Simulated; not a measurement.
**EuMg2Bi2: which magnetic order is lowest**

A self-consistent run ends on one state, which hangs on the start. Several orders of EuMg2Bi2 are therefore started and their energies compared.

Calculated with an electronic-structure code; PBE with U = 6 eV on Eu f; plane-wave spin-polarised DFT, collinear, PAW, self-consistent single point; PAW set soft_1.

In doubt: couplings from runs with rigid moments are approximate, which bears on exchange couplings and what follows from them.

## 1. The starting structure

The structure is trigonal, space group P-3m1 (No. 164). Conventional cell: a = 4.772 Å, b = 4.772 Å, c = 7.837 Å, α = 90.00°, β = 90.00°, γ = 120.00°. Eu has 6 Bi at 3.38 Å nearest. Nearest to Mg lie 4 Bi at 2.92 to 2.96 Å. Nearest to Bi lie 4 Mg at 2.92 to 2.96 Å and 3 Eu at 3.38 Å. Farther neighbours are not listed.

## 2. Order 1, typed as ferro +

The density is converged from the given moments; the state reached depends on that start.

All moments start parallel, the simplest order.

File input.yaml:

```yaml
crystal:
  lattice:
    - [4.7716, 0.0, 0.0]
    - [-2.3858, 4.1323268167, 0.0]
    - [0.0, 0.0, 7.8365]
  atoms:
    - { symbol: Eu, position: [0.0, 0.0, 0.0], spin: 7.0 }
    - { symbol: Mg, position: [0.6666666667, 0.3333333333, 0.6276] }
    - { symbol: Mg, position: [0.3333333333, 0.6666666667, 0.3724] }
    - { symbol: Bi, position: [0.6666666667, 0.3333333333, 0.24992] }
    - { symbol: Bi, position: [0.3333333333, 0.6666666667, 0.75008] }
magnetization:
  spin_polarized: true
kpoints:
  mp_grid: { grid: [8, 8, 4] }
hamiltonian:
  xc: pbe
  hubbard:
    sites: [{ species: Eu, l: f, u_eff: 6.0 }]
    projectors: ortho-atomic
  pseudopotentials: { kind: paw, paw: { folder: soft_1 } }
scf:
  occupations: { method: fermi_dirac, width: 0.05 }
  lower_state_search: "off"
checkpoint:
  write: ground.run
  compress: false
  write_wavefunctions: false
  write_every: 100000
output:
  write_density: true
  write_potential: true
  elf: true
  volumetric_format: npy
```

On the command line:

```sh
$ dft run input.yaml --threads 4 --pin off --max-ram 8192MiB --backend cpu --events-out ev --progress --plain --runs-dir out
```

Numbers of over 12 decimals in the logs are rounded to 6 here.

Output:

```text
Engine: dft, x86_64-unknown-linux-gnu
Pseudopotentials: kind: paw
Pseudopotential: Eu, paw, valence charge 17, recommended cutoff 420 eV (normal), soft_1/Eu.paw
Pseudopotential: Mg, paw, valence charge 10, recommended cutoff 420 eV (normal), soft_1/Mg.paw
Pseudopotential: Bi, paw, valence charge 15, recommended cutoff 420 eV (normal), soft_1/Bi.paw
Functional definition: PBE
  parameter kappa = 0.804
  parameter beta = 0.066725
  exchange = pbe_x(kappa = kappa, mu = beta*pi^2/3)
  correlation = pbe_c(beta = beta)
Crystal: 5 atoms, lattice volume = 154.519 Å³
Basis set: ecut = 420 eV, 3009 PW (Γ)
Bands: 45, of which v1, the nominal top of the filled ones, is band 34 counted from 1 (33 counted from 0)
Symmetry: 12 space group operations
Space group: P-3m1 (ITA 164), of the structure as read, at distance tolerance 5.4e-5 Å
Magnetic group: BNS 164.85 (UNI 1315), of the structure as read, at distance tolerance 5.4e-5 Å
k-points: 35 of 256
Non-local potential: Eu, projectors of the file, l = 0: 3, l = 1: 2, l = 2: 2, l = 3: 3
Non-local potential: Mg, projectors of the file, l = 0: 3, l = 1: 2, l = 2: 1
Non-local potential: Bi, projectors of the file, l = 0: 2, l = 1: 2, l = 2: 2, l = 3: 1
PAW form: soft (Blöchl's): semilocal exchange-correlation on the pseudo side does not see the compensation charge
PAW one-centre angular grid: Eu, 590 points (default); XC on 64 Gauss nodes
PAW one-centre angular grid: Mg, 110 points (default); XC on 64 Gauss nodes
PAW one-centre angular grid: Bi, 590 points (default); XC on 64 Gauss nodes
Initial density: superposition of atomic densities (chi_scale 0.1, normalization cell)
Starting moments: Σ|m| = 7 μB on 1 of 5 sites
Initial wavefunctions: pseudopotential atomic-orbital guess
Functional: x = pbe(κ = 0.804, μ = 0.219515), c = pbe(β = 0.066725)
SCF iter   1: F=—  HF=-37414.209956 eV  |F-HF|=—  |Δ(HF+E_count)|=         —  Δρ=1.50e-1 (↑1.50e-1 ↓1.10e-1)  dr2=4.83e0  dr2_m=2.37e1  M=7.002 μB ∫|m|=7.652 μB  β_m=1.00  ethr=3.10e-3  ⟨swp⟩=7.9  Hψ=13547  notcnv=0
preconditioner: auto → Resta (q_TF=auto, 2.374 Å⁻¹)  ε∞=4.5  [insulator: Δε(μ)=0.250 eV  Ē_g=7.709 eV  σ=0.050 eV  W_gap=0.84  n_scr=34 (ndim 8)  ℏωp=14.3 eV  f_vac=0.007  D(μ)=0.06/eV (n_scr^D=0)  ε∞_Penn≈4.5]
spin=Collinear: Resta preconditioning applied to the charge; magnetization (m = ρ↑ − ρ↓) channel mixes plain (no charge-response kernel on spin).
SCF iter   2: F=—  HF=-37407.423945 eV  |F-HF|=—  |Δ(HF+E_count)|=    6.79e0  Δρ=2.70e-2 (↑2.70e-2 ↓1.28e-2)  dr2=1.32e0  dr2_m=4.29e-1  M=7.000 μB ∫|m|=7.380 μB  β_m=1.00  ethr=3.10e-3  ⟨swp⟩=3.1  Hψ=7460  notcnv=0  defer=288
SCF iter   3: F=—  HF=-37409.824839 eV  |F-HF|=—  |Δ(HF+E_count)|=    2.40e0  Δρ=6.76e-3 (↑6.76e-3 ↓4.72e-3)  dr2=2.77e-1  dr2_m=5.84e-3  M=7.000 μB ∫|m|=7.275 μB  β_m=1.00  ethr=1.98e-3  ⟨swp⟩=3.3  Hψ=5900  notcnv=0  defer=294
SCF iter   4: F=—  HF=-37412.577315 eV  |F-HF|=—  |Δ(HF+E_count)|=    2.75e0  Δρ=3.35e-3 (↑3.35e-3 ↓2.43e-3)  dr2=4.78e-2  dr2_m=7.78e-3  M=7.000 μB ∫|m|=7.235 μB  β_m=0.30  ethr=4.13e-4  ⟨swp⟩=3.6  Hψ=5993  notcnv=0  defer=293
SCF iter   5: F=—  HF=-37414.336927 eV  |F-HF|=—  |Δ(HF+E_count)|=    1.76e0  Δρ=3.36e-3 (↑9.78e-4 ↓3.36e-3)  dr2=9.72e-3  dr2_m=5.88e-3  M=7.000 μB ∫|m|=7.236 μB  β_m=0.30  ethr=7.14e-5  ⟨swp⟩=3.0  Hψ=6282  notcnv=0  defer=294
Mixer restart at iter 5: flushing history
spin-set hold released at iteration 5 (site moments contracting): the magnetisation degrees of freedom join the quasi-Newton model from the next iteration; the mixer history was flushed
SCF iter   6: F=—  HF=-37414.920376 eV  |F-HF|=—  |Δ(HF+E_count)|=   5.83e-1  Δρ=3.16e-3 (↑1.90e-3 ↓3.16e-3)  dr2=3.06e-3  dr2_m=8.69e-3  M=7.000 μB ∫|m|=7.227 μB  β_m=0.60  ethr=1.45e-5  ⟨swp⟩=2.5  Hψ=5608  notcnv=0  defer=294
SCF iter   7: F=—  HF=-37415.657272 eV  |F-HF|=—  |Δ(HF+E_count)|=   7.37e-1  Δρ=1.26e-3 (↑5.85e-4 ↓1.26e-3)  dr2=6.86e-4  dr2_m=1.14e-3  M=7.000 μB ∫|m|=7.220 μB  β_m=0.62  ethr=4.57e-6  ⟨swp⟩=3.5  Hψ=6790  notcnv=0  defer=289
SCF iter   8: F=—  HF=-37415.662223 eV  |F-HF|=—  |Δ(HF+E_count)|=   4.95e-3  Δρ=9.27e-4 (↑9.27e-4 ↓4.56e-4)  dr2=4.85e-4  dr2_m=6.47e-4  M=7.000 μB ∫|m|=7.218 μB  β_m=0.69  ethr=1.02e-6  ⟨swp⟩=2.5  Hψ=5024  notcnv=0  defer=286
SCF iter   9: F=—  HF=-37415.662333 eV  |F-HF|=—  |Δ(HF+E_count)|=   1.10e-4  Δρ=1.53e-4 (↑1.06e-4 ↓1.53e-4)  dr2=3.01e-5  dr2_m=2.08e-5  M=7.000 μB ∫|m|=7.220 μB  β_m=0.76  ethr=7.24e-7  ⟨swp⟩=2.0  Hψ=4367  notcnv=0  defer=286
SCF iter  10: F=—  HF=-37415.662363 eV  |F-HF|=—  |Δ(HF+E_count)|=   3.02e-5  Δρ=4.18e-5 (↑2.67e-5 ↓4.18e-5)  dr2=8.62e-6  dr2_m=8.87e-7  M=7.000 μB ∫|m|=7.220 μB  β_m=0.88  ethr=4.49e-8  ⟨swp⟩=2.0  Hψ=4958  notcnv=0  defer=286
SCF iter  11: F=—  HF=-37415.662374 eV  |F-HF|=—  |Δ(HF+E_count)|=   1.05e-5  Δρ=8.40e-6 (↑8.40e-6 ↓7.91e-6)  dr2=9.01e-7  dr2_m=1.81e-8  M=7.000 μB ∫|m|=7.220 μB  β_m=0.92  ethr=1.29e-8  ⟨swp⟩=2.0  Hψ=4173  notcnv=0  defer=286
SCF iter  12: F=-37415.662375 eV  HF=-37415.662375 eV  |F-HF|=6.30e-8  |Δ(HF+E_count)|=   1.19e-6  Δρ=2.90e-6 (↑2.16e-6 ↓2.90e-6)  dr2=7.86e-8  dr2_m=1.16e-9  M=7.000 μB ∫|m|=7.220 μB  ethr=1.49e-10  ⟨swp⟩=14.6  Hψ=16663  notcnv=0
SCF 1 converged in 12 iterations: F = -37415.662375 eV  dr2 = 7.86e-8
  greatest PAW one-centre occupation: 1.001 electrons in one spin orbital (limit 2), on the Eu atom at site 0 (counted from 0), in its partial waves of l = 0
SCF converged after 12 iterations
Magnetization: 7.0000 μB (37.0000 up, 30.0000 down)
Absolute magnetization: 7.2219 μB (∫|ρ↑−ρ↓|, with the PAW one-centre terms)
Spin contamination: 0.0137 ħ² per cell (⟨S²⟩ above its minimum at these occupations)
Per-site moments (μB) at R_I (Å): [(6.963965, 1.394293), (-0.010011, 1.203386), (-0.010011, 1.203386), (-0.020280, 1.203386), (-0.020280, 1.203386)]
Free energy (F): -37415.662375 eV
Harris-Foulkes:  -37415.662375 eV  (|F-HF|=6.30e-8)
Internal energy: -37415.662215 eV  (E = F + TS)
E sigma→0 (E₀):  -37415.662295 eV
Entropy (-TS):   -0.000160 eV (-0.032 meV/atom)
Fermi energy:    8.636155 eV
--- Per-component energies (eV) ---
  E_band       = -971.598989
  E_kinetic    = 945.508371
  E_local      = -8601.288234  (includes V_loc(G=0)·N_el)
  E_nonlocal   = 1889.109502
  E_hartree    = 3177.641325
  E_xc         = -499.497346
  E_vxc        = -498.206248  (∫ρ·V_xc dr)
  E_hubbard    = 0.104314  (on-site DFT+U / exact-exchange correction)
  E_vhub       = -20.730341  (the Hubbard potential's part of the band-sum identity)
  E_paw        = -28405.826567  (= ΣΔE_a)
  E_vpaw       = -1041.272227  (= ΣTr[D̂ρ^β])
  E_aug_tail   = 0.000107  (compensation charges beyond the density's cutoff)
  E_ewald      = -5921.413687
  E_smearing   = -0.000160  (= −TS)
  E_closure    = 0.000000  (closes the sum)
  Σ components = -37415.662375   (vs F -37415.662375, Δ=0.00e0)
--- Band table (eV; the first three rows and the last of 70) ---
  k-point 0 ↑: bands = [... 30 lower, 6.3298, 6.3664, 7.0376, 7.0376, 8.4365, 8.4365, 8.4771, 8.7952, ... 7 higher]
  k-point 1 ↑: bands = [... 30 lower, 6.3304, 6.3665, 7.1350, 7.1524, 7.1524, 8.1906, 8.1906, 9.2808, ... 7 higher]
  k-point 2 ↑: bands = [... 30 lower, 6.3310, 6.3665, 6.4745, 7.3256, 7.3256, 7.9088, 7.9088, 9.2438, ... 7 higher]
  k-point 34 ↓: bands = [... 30 lower, 10.0654, 10.2785, 11.4186, 11.8763, 12.4016, 12.4125, 12.9242, 13.3907, ... 7 higher]
Occupation matrices written to <dir>
```

The job ended after 3.5 s (4 threads of AMD EPYC 9R45, shared host; peak memory 0.81 GiB).

Site moment by atom:

```tsv
atom	site moment (μB)
Eu1	6.96
Mg2	-0.01
Mg3	-0.01
Bi4	-0.02
Bi5	-0.02
```

The run ends ferromagnetic, with moments up to 6.96 μB.

Spin density in the ac plane at fractional y = 0.333, with atoms of Mg and Bi within 0.2 Å of it.

Ten even steps from '0' (-0.47 × 1e-2 e/Å³) to '9' (1.59 × 1e-2 e/Å³), each cell a mean:
```
68986543222334
56775433222334
45554332222233
33433322222222
22222222222222
12221111121111
11111111112111
11111111211111
11111111211211
11111112222211
12222111111111
12221111111111
12221111111111
11211111121111
11221111222211
12221112100211
22222111111111
33333210111012
34444320000013
55655431000123
67876432111234
68997543222334
```
Columns run along a (4.8 Å), rows up along c (7.8 Å). Atoms in or near the plane, at fractional coordinates: Mg at (0.67, 0.63), Bi at (0.67, 0.25).

Valence density in the ac plane at fractional y = 0.333, with atoms of Mg and Bi within 0.2 Å of it. It is the smooth field of the valence electrons, not physical close to the nuclei.

Values in e/Å³, 22 rows by 14 columns, each cell a mean:
```
 0  0  0  0  0  0  0  0  0  0  0  0  0  0
 0  0  0  0  0  0  0  0  0  0  0  0  0  0
 0  0  0  0  0  0  0  0  0  0  0  0  0  0
 0  0  0  0  0  0  0  0  0  0  0  0  0  0
 0  0  0  0  0  0  0  0  0  0  0  0  0  0
 0  0  0  0  0  0  0  0  0  0  0  0  0  0
 0  0  0  0  0  0  0  0  2  5  3  0  0  0
 0  0  0  0  0  0  0  1  9 22 13  1  0  0
 0  0  0  0  0  0  0  1  8 19 11  1  0  0
 0  0  0  0  0  0  0  0  1  4  2  0  0  0
 0  0  0  0  0  0  0  0  0  0  0  0  0  0
 0  0  0  0  0  0  0  0  0  0  0  0  0  0
 0  0  0  0  0  0  0  0  0  0  0  0  0  0
 0  0  0  0  0  0  0  0  1  1  1  0  0  0
 0  0  0  0  0  0  0  1  2  3  3  1  0  0
 0  0  0  0  0  0  1  2  5  7  6  3  1  0
 0  0  0  0  0  0  1  2  6  8  7  3  1  0
 0  0  0  0  0  0  0  2  4  5  4  2  1  0
 0  0  0  0  0  0  0  1  1  2  1  1  0  0
 0  0  0  0  0  0  0  0  0  0  0  0  0  0
 0  0  0  0  0  0  0  0  0  0  0  0  0  0
 0  0  0  0  0  0  0  0  0  0  0  0  0  0
```
Columns run along a (4.8 Å), rows up along c (7.8 Å). Atoms in or near the plane, at fractional coordinates: Mg at (0.67, 0.63), Bi at (0.67, 0.25).

ELF in the ac plane at fractional y = 0.333, with atoms of Mg and Bi within 0.2 Å of it. It is the smooth field of the valence electrons, not physical close to the nuclei.

Ten even steps from '_' (0.04) to '@' (0.59), each cell a mean:
```
______________..........____
..............____________..
============--::........::--
##%%%%%%%%##**==::..::--++##
@@@@@@@@@@@@%%==::....==##@@
@@@@%%%%@@@@%%::______..**@@
@@%%%%%%@@@@==__--====..::@@
@@%%%%%%@@%%::::==::==--..**
##########++..::==::==--__==
++++++++++==..__--==--__..--
------------==::..__..::====
--::..::--++##@@@@@@@@@@%%++
++::..::==##@@@@@@@@@@@@@@%%
##--::--**@@@@##******##%%@@
@@++--==%%@@%%**==--==**##@@
@@**--++@@@@##++::....==**@@
@@++--++%%@@##==......==**%%
##==::--##@@%%**--::::++##@@
==..__..==%%@@##**++**##%%%%
..______..==%%@@%%%%%%@@%%++
__________..==%%@@@@@@%%++::
____________..--++****==..__
```
Columns run along a (4.8 Å), rows up along c (7.8 Å). Atoms in or near the plane, at fractional coordinates: Mg at (0.67, 0.63), Bi at (0.67, 0.25).

## 3. Start 2: antiferro q=(0,1/2,0) +−

Wavevectors q are in fractions of the reciprocal vectors of the first cell as typed.

Opposed moments come next; the k mesh has the same density, so that energies compare.

The cell is doubled to 10 atoms to hold this order.

input.yaml, the sections that differ from step 2:

```yaml
crystal:
  lattice:
    - [4.7716, 0.0, 0.0]
    - [-4.7716, 8.2646536334, 0.0]
    - [0.0, 0.0, 7.8365]
  atoms:
    - { symbol: Eu, position: [0.0, 0.0, 0.0], spin: 7.0 }
    - { symbol: Eu, position: [0.0, 0.5, 0.0], spin: -7.0 }
    - { symbol: Mg, position: [0.6666666667, 0.1666666666, 0.6276] }
    - { symbol: Mg, position: [0.6666666667, 0.6666666666, 0.6276] }
    - { symbol: Mg, position: [0.3333333333, 0.3333333334, 0.3724] }
    - { symbol: Mg, position: [0.3333333333, 0.8333333333, 0.3724] }
    - { symbol: Bi, position: [0.6666666667, 0.1666666666, 0.24992] }
    - { symbol: Bi, position: [0.6666666667, 0.6666666666, 0.24992] }
    - { symbol: Bi, position: [0.3333333333, 0.3333333334, 0.75008] }
    - { symbol: Bi, position: [0.3333333333, 0.8333333333, 0.75008] }
kpoints:
  mp_grid: { grid: [8, 4, 4] }
# magnetization, hamiltonian, scf, checkpoint: as in step 2
# output: removed
```

Output:

```text
[...]
Crystal: 10 atoms, lattice volume = 309.037 Å³
Basis set: ecut = 420 eV, 6023 PW (Γ)
Bands: 89, of which v1, the nominal top of the filled ones, is band 67 counted from 1 (66 counted from 0)
Symmetry: 4 space group operations
[...]
k-points: 46 of 128
[...]
Starting moments: Σ|m| = 14 μB on 2 of 10 sites
Starting magnetic order: antiferromagnet; a translation exchanges its spin sublattices: spin-degenerate at every k-point
[...]
WARN: the translation (0, 0.5, 0) carries every atom to within crystal.symmetry.tolerance of an atom of its element with the starting moment reversed, but both spin channels are solved: site 4 translated lies 7.07e-11 (fractional; 4.13e-10 Å) from site 5 (counted from 0 in this solve's list of atoms, which can differ from the deck's where the deck declares a space group, asks for a supercell or sets defects), and one [...]
SCF iter   1: F=—  HF=-74828.520384 eV  |F-HF|=—  |Δ(HF+E_count)|=         —  Δρ=1.31e-1 (↑1.31e-1 ↓1.31e-1)  dr2=9.76e0  dr2_m=4.74e1  M=-0.000 μB ∫|m|=15.132 μB  β_m=1.00  ethr=3.10e-3  ⟨swp⟩=6.1  Hψ=33260  notcnv=0  defer=142
[...]
SCF iter  13: F=-74831.326108 eV  HF=-74831.326108 eV  |F-HF|=1.11e-8  |Δ(HF+E_count)|=   2.03e-7  Δρ=1.97e-6 (↑1.97e-6 ↓1.14e-6)  dr2=2.81e-8  dr2_m=3.39e-9  M=0.000 μB ∫|m|=14.398 μB  ethr=7.46e-11  ⟨swp⟩=3.0  Hψ=20125  notcnv=0
SCF 1 converged in 13 iterations: F = -74831.326108 eV  dr2 = 2.81e-8
[...]
SCF converged after 13 iterations
Magnetization: 0.0000 μB (67.0000 up, 67.0000 down)
Absolute magnetization: 14.3986 μB (∫|ρ↑−ρ↓|, with the PAW one-centre terms)
[...]
Per-site moments (μB) at R_I (Å): [(6.969006, 1.394293), (-6.968995, 1.394293), (0.00476978, 1.203386), (-0.00477018, 1.203386), (-0.00477018, 1.203386), (0.00476978, 1.203386), (-0.00349001, 1.203386), (0.00348931, 1.203386), (0.00348931, 1.203386), (-0.00349001, 1.203386)]
Free energy (F): -74831.326108 eV
[...]
Internal energy: -74831.325953 eV  (E = F + TS)
E sigma→0 (E₀):  -74831.326030 eV
Entropy (-TS):   -0.000155 eV (-0.015 meV/atom)
Fermi energy:    8.632968 eV
[...]
Occupation matrices written to <dir>
```

Run time: 13 s. Hardware: 4 threads; peak memory 2.4 GiB; 49 s of CPU time.

Site moment by atom:

```tsv
atom	site moment (μB)
Eu1	6.97
Eu2	-6.97
Mg3	0.00
Mg4	0.00
Mg5	0.00
Mg6	0.00
Bi7	0.00
Bi8	0.00
Bi9	0.00
Bi10	0.00
```

The run ends antiferromagnetic, with moments up to 6.97 μB, 0.136 meV an atom below the first run in free energy.

## 4. The states side by side

Lowest of the starts tried; no proof of the ground state. Ranking, by row:

```tsv
typed order	final state	order kept	energy over the lowest (meV an atom)	energy (meV a magnetic atom)	largest moment (μB)	net moment (μB a cell)	atoms
antiferro q=(0,1/2,0) +-	antiferromagnetic	yes	0	0	6.969	0	10
ferro +	ferromagnetic	yes	0.136	0.679	6.964	7	5
```

## 5. What came out

| Item | Value |
| --- | --- |
| lowest state found | antiferromagnetic (typed antiferro q=(0,1/2,0) +−) |
| largest site moment in that state | 6.97 μB |
| net moment a cell in that state | 0 μB |
| next state | ferromagnetic, 0.679 meV a magnetic atom higher |

In words: Of the runs that finished, the antiferromagnetic state from the start «antiferro q=(0,1/2,0) +−» lies lowest, with moments up to 6.97 μB, 0.68 meV a magnetic atom below the next, a ferromagnetic state. The two lowest states lie so close that the mesh, the functional or spin–orbit coupling could swap them. The moments on Eu change by no more than 1 % between the orders, so they keep their size. A coupling run on the lowest state with moments reads a negative rotation (-0.69 meV a cell at q = (0.00, 0.00, -0.50) of its cell, a point of a coarse mesh), so another order, collinear or not, may lie lower; for orders in the ranking the self-consistent energies outweigh this reading.

**Limits.** Only 2 distinct collinear end states were compared; further patterns, canted and longer-period orders are not in the ranking. The cell is a database entry; whether it is the phase that this substance takes at low temperature was not checked, so the results belong to this structure alone. The program's own search for lower states was off in the run that this rests on. The 4f shell is half filled, so it carries no orbital moment to first order.

[Logs and program files are shortened in this print: banners, set-up blocks, solver, clock and traceback lines can be left out without a mark of their own.]

[Logs are printed without paths, hosts, clocks, repeated set-up lines and the standing remarks that a program may print on its own settings, such as how far it seeks lower states.]

[Hosts, paths, dates, database ids (printed as entryN), source tags and the programs' standing remarks are cut or masked in the printed files.]

[Where a cell is said to come from a database of computed structures, the database is the Materials Project.]
